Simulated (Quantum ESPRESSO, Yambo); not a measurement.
# CaF2 (Fluorite): G0W0 on several meshes in Yambo, part 2 of 2

Aim: the GW shift of CaF2 (Fluorite) against the k mesh.

Quantum ESPRESSO 7.5 and Yambo 5.3.0; PBE and many-body steps on it, plane waves. Known limits of the many-body steps: not at the basis limit; coarse k mesh.

So far. Step 4 (2×2×2): The gap on the mesh goes from 7.33 eV to 10.16 eV, a correction of +2.82 eV. Step 5 (Empty states on the mesh, 6×6×6 mesh, 133 bands): On this mesh the gap is 7.332 eV.

## Step 6: Conversion and set-up

This step: Yambo 5.3.0; conversion and set-up on PBE, plane waves, norm-conserving pseudopotentials.

On the command line:

```console
> (cd o/x.save; p2y > p2y.log; mv SAVE ../..); yambo > setup.log
```

Log:

```text
 Yambo, version 5.3.0

 [02] CORE Variables Setup
 =========================

  [02.01] Unit cells
  ==================

  Cell kind             :  FCC
  Atoms in the cell     :  Ca  F
  number of Ca atoms    :  1
  number of F  atoms    :  2

  List of atomic masses
  Mass of Ca    :  40.07800
  Mass of F     :  18.99800

  List of atomic coordinates    : [cc]
  Ca1       :  0.000000  0.000000  0.000000  order 1
  F1       :  2.580421  2.580421  2.580421  order 2
  F2       :  7.741263  7.741263  7.741263  order 3

  Alat factors          :  5.160842  5.160842  5.160842 [a.u.]
[...]
Q [ 1]         [rlu]:  0.000000  0.000000  0.000000
 Q [ 2]         [rlu]:  0.65164E-17  0.65164E-17  0.16667
 Q [ 3]         [rlu]:  0.13033E-16  0.13033E-16  0.33333
[...]
Q [ 8]         [rlu]: -0.91463E-17  0.16667     -0.33333
 Q [ 9]         [rlu]: -0.13033E-16  0.16667     -0.16667
 Q [10]         [rlu]:  0.22864E-17  0.33333      0.33333
     [... 4 further rows ...]
 Q [15]         [rlu]:  0.166667  0.333333 -0.333333
 Q [16]         [rlu]:  0.166667 -0.500000 -0.333333

  [03.01] X indexes
  =================

   [03.01.01] Sigma indexes
   ========================

 [06] Game Over & Game summary
```

## Step 7: 6×6×6

This step: G0W0 on PBE, plane waves, norm-conserving pseudopotentials.

gw14.in reads:

```
HF_and_locXC
gw0
dyson
ppa
em1d
rim_cut
RandQpts= 1000000
RandGvec= 1 RL
EXXRLvcs= 72 Ry
VXCRLvcs= 288 Ry
Chimod= "HARTREE"
% BndsRnXp
 1 | 133 |
%
NGsBlkXp= 15.5 Ry
% LongDrXp
 1 | 1 | 1 |
%
% GbndRnge
 1 | 133 |
%
DysSolver= "n"
ExtendOut
PPAPntXp= 27.21138 eV
% QPkrange
 13 | 13 | 11 | 14 |
 1 | 1 | 11 | 14 |
%
```

On the command line:

```console
> OMP_NUM_THREADS=1 mpirun -n 4 yambo -F gw14.in -J gw14 -C gw14 > gw14.log
```

Log:

```text
 Yambo, version 5.3.0

 [02] CORE Variables Setup
 =========================

  [... cell, symmetries and grids as in the set-up ...]

  [02.05] Energies & Occupations
  ==============================

  [X] === General ===
  [X] Electronic Temperature                        :  0.000000  0.000000 [eV K]
  [X] Bosonic    Temperature                        :  0.000000  0.000000 [eV K]
  [X] Finite Temperature mode                       : no
  [X] El. density                                   :  0.58914E+24 [cm-3]
  [X] Fermi Level                                   :  3.395697 [eV]

  [X] === Gaps and Widths ===
  [X] Conduction Band Min                           :  7.332239 [eV]
  [X] Valence Band Max                              :  0.000000 [eV]
  [X] Filled Bands                                  :  12
  [X] Empty Bands                                   :   13  133
  [X] Direct Gap                                    :  7.584991 [eV]
  [X] Direct Gap localized at k                     :  1
  [X] Indirect Gap                                  :  7.332239 [eV]
  [X] Indirect Gap between kpts                     :  13   1
  [X] Last valence band width                       :  0.829785 [eV]
  [X] 1st conduction band width                     :  2.070350 [eV]

 [03] Transferred momenta grid and indexing
 ==========================================

 IBZ Q-points                                      :  16
 BZ  Q-points                                      :  216

 K/Q-points units:
 rlu = crystal or reduced units; cc = cartesian coordinates; iku = interal k-units

 Q [ 1]         [rlu]:  0.000000  0.000000  0.000000
 Q [ 2]         [rlu]:  0.65164E-17  0.65164E-17  0.16667
 Q [ 3]         [rlu]:  0.13033E-16  0.13033E-16  0.33333
[...]
NLCC RL compoments                               :  22659
  PP Number of Atomic Species                      :  2
  NLCC RL compoments                               :  22659

 [xc] E_xc :  -14.53478 [Ha]
      E_xc :  -29.06955 [Ry]

  Local XC kind (lXC) : Perdew, Burke & Ernzerhof(X)+Perdew, Burke & Ernzerhof(C)
  Non-Local XC kind (nlXC) : Hartree-Fock

  Corrections @ K [1] :  [eV]
 <11|nlXC|11> = -30.34099  0.13362E-16 <11|lXC|11> = -22.74373 -0.37763E-15
 <12|nlXC|12> = -30.34125 -0.22851E-16 <12|lXC|12> = -22.74373 -0.75527E-15
 <13|nlXC|13> = -5.137139 -0.21221E-18 <13|lXC|13> = -9.285667  0.18882E-15
[...]
Corrections @ K [13] :  [eV]
[...]
<13|nlXC|13> = -7.394416  0.29493E-18 <13|lXC|13> = -13.31176  0.23602E-16
 <14|nlXC|14> = -8.419537 -0.56365E-18 <14|lXC|14> = -15.90138  0.000000

 [08] Dyson equation: Newton solver
 ==================================

  [08.01] G0W0 (W PPA)
  ====================

  [  GW  ] Bands range     :    1  133
  [GW/PPA] G damping       :  0.100000 [eV]

  QP @ state[ 1 ] K range:  1  1
  QP @ state[ 1 ] b range:  11  14
  QP @ state[ 2 ] K range:  13  13
  QP @ state[ 2 ] b range:  11  14

   Sc/G bands                                       :    1  133
   Sc/G damping                                     :  0.100000 ev
   Sc bands terminator                              : no
   Sx RL components                                 :  2837

   QP @ state[ 1 ] K range                          :  1  1
   QP @ state[ 1 ] b range                          :  11  14
   QP @ state[ 2 ] K range                          :  13  13
   QP @ state[ 2 ] b range                          :  11  14
   GF energies kind                                 : Perdew, Burke & Ernzerhof(X)+Perdew, Burke & Ernzerhof(C)
   GF WF`s kind                                     : Perdew, Burke & Ernzerhof(X)+Perdew, Burke & Ernzerhof(C)
   Xs energies kind                                 : Perdew, Burke & Ernzerhof(X)+Perdew, Burke & Ernzerhof(C)
   Xs WF`s kind                                     : Perdew, Burke & Ernzerhof(X)+Perdew, Burke & Ernzerhof(C)

 [11] Game Over & Game summary
```

This step gave:

```
G0W0 gap on the points computed              : 10.29 eV
starting gap on the mesh                     : 7.332 eV
k of the valence top                         : 0, -0.5, -0.5
k of the conduction bottom                   : 0, 0, 0
least direct G0W0 gap on the computed points : 10.62 eV
Z at the valence top                         : 0.8121
Z at the conduction bottom                   : 0.8891
```

Against G0W0 in Yambo (2×2×2 mesh, 133 bands, screening to 210.9 eV, Godby-Needs plasmon pole), the gap moves by +0.138 eV.

## Step 8: The runs together

| run | mesh | bands | screening cutoff (eV) | DFT gap (eV) | gap on the mesh (eV) | direct (eV) |
| --- | --- | --- | --- | --- | --- | --- |
| 2×2×2 | 2×2×2 | 133 | 210.9 | 7.332 | 10.156 | 10.488 |
| 6×6×6 | 6×6×6 | 133 | 210.9 | 7.332 | 10.294 | 10.616 |

## Step 9: Results

| Quantity | Value |
| --- | --- |
| 2×2×2 | 10.156 eV |
| 6×6×6 | 10.294 eV |
| known limits | not at the basis limit; coarse k mesh |

6×6×6: +0.138 eV against 2×2×2. Bands and cutoff are finite, so the gap is not at the basis limit. The miss can reach some tenths of an eV and take either sign; the mesh is an error of its own. In the G0W0 runs levels were corrected at 2 k points alone, so a gap called «on the mesh» is the least over those, and an edge elsewhere would be missed. The 2×2×2 mesh is coarse for this cell, which bears on the long-range parts of exchange and screening.

[Paths, hosts, dates, memory and timing lines, banners, echoed tables and standing remarks are left out of the program output.]

[Logs are printed without paths, hosts, clocks, repeated set-up lines and the standing remarks that a program may print on its own settings, such as how far it seeks lower states.]

[Runs of the session that timed out or met a known fault of the program may be left out.]

[Hosts, paths, dates, database ids (printed as entryN), source tags and the programs' standing remarks are cut or masked in the printed files.]
